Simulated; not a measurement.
# AlAs (F-43m): heat capacity C_V against temperature, fitted and tested on a withheld row

System: AlAs (F-43m), 1 Al and 1 As in the cell. Cell as run: a = 3.980, b = 3.980, c = 3.980 Å, angles 60.0, 60.0, 60.0°, 2 atoms. From the study “Lattice dynamics of AlAs (F-43m)”.

Method: DFT LDA, scalar-relativistic, plane waves, PAW; PAW set soft_1. Settings shared by all rows: cutoff 420 eV, 12×12×12 k-mesh, 4×4×4 q-mesh, fixed occupations, PAW set soft 1. The program's warnings: phonon interpolation lacks quadrupole term. Without the field, the optical modes at Γ form one degenerate level at 358 cm⁻¹. With the macroscopic field of the longitudinal modes the top of the zone-centre spectrum lies at 394 cm⁻¹, against 358 cm⁻¹ without it. The tensors are the static, non-resonant ones, while 532 nm light (2.33 eV) lies above the computed gap.

Harmonic thermodynamic functions per atom, from the density of states. Interpolated from a 4×4×4 q mesh.

Results; the value marked ? is withheld:

```
temperature (K)  heat capacity C_V (J/mol-atom/K)
              0                              0.00
             50                              5.37
            100                             11.64
            200                             19.16
            300                             21.99
            400                                 ?
            500                             23.80
            600                             24.13
            700                             24.34
            800                             24.48
            900                             24.58
           1000                             24.64
```

What heat capacity C_V should the row at temperature = 400 K hold? Fit a suitable law to the other rows.

**Law.** At high temperature the harmonic heat capacity approaches 3R as C_V = 3R (1 − Θ²/20T² + b/T⁴), a parabola in 1/T², with Θ the second-moment Debye temperature. Only rows above 0.85 × 3R are used. In symbols, C_V = c0 + c1 w + c2 w², w = 10⁴/T², with heat capacity C_V in J/mol-atom/K.

**Fit.** Least squares on 7 rows gives c0 = 24.9352, c1 = -29.5886 and c2 = 27.7458.

```
temperature (K)         w  computed     fit  computed − fit
            300   0.11111     21.99  21.990           0.000
            500      0.04     23.80  23.796           0.004
            600  0.027778     24.13  24.135          -0.005
            700  0.020408     24.34  24.343          -0.003
            800  0.015625     24.48  24.480           0.000
            900  0.012346     24.58  24.574           0.006
           1000      0.01     24.64  24.642          -0.002
```

The intercept, 24.94, stands against 3R = 24.94 J/(mol K). From the linear term, Θ = √(−20 × 10⁴ c1 / c0) = 487 K.

**Prediction.** At temperature = 400 K, w = 0.0625, so the law predicts 23.194 J/mol-atom/K. The computed value is 23.19 J/mol-atom/K, within one unit of its last digit of the prediction. The row lies between fitted rows, so this is an interpolation. The miss is of the size of the rounding of the printed values.

Run time: 2.9 min on 4 threads of Arm Neoverse V2, shared host (DFPT phonons, LDA, AlAs, 2 atoms, k-mesh 12×12×12, cutoff 420 eV, q-mesh 4×4×4).

[Logs are printed without paths, hosts, clocks, repeated set-up lines and the standing remarks that a program may print on its own settings, such as how far it seeks lower states.]

[Hosts, paths, dates, database ids (printed as entryN), source tags and the programs' standing remarks are cut or masked in the printed files.]
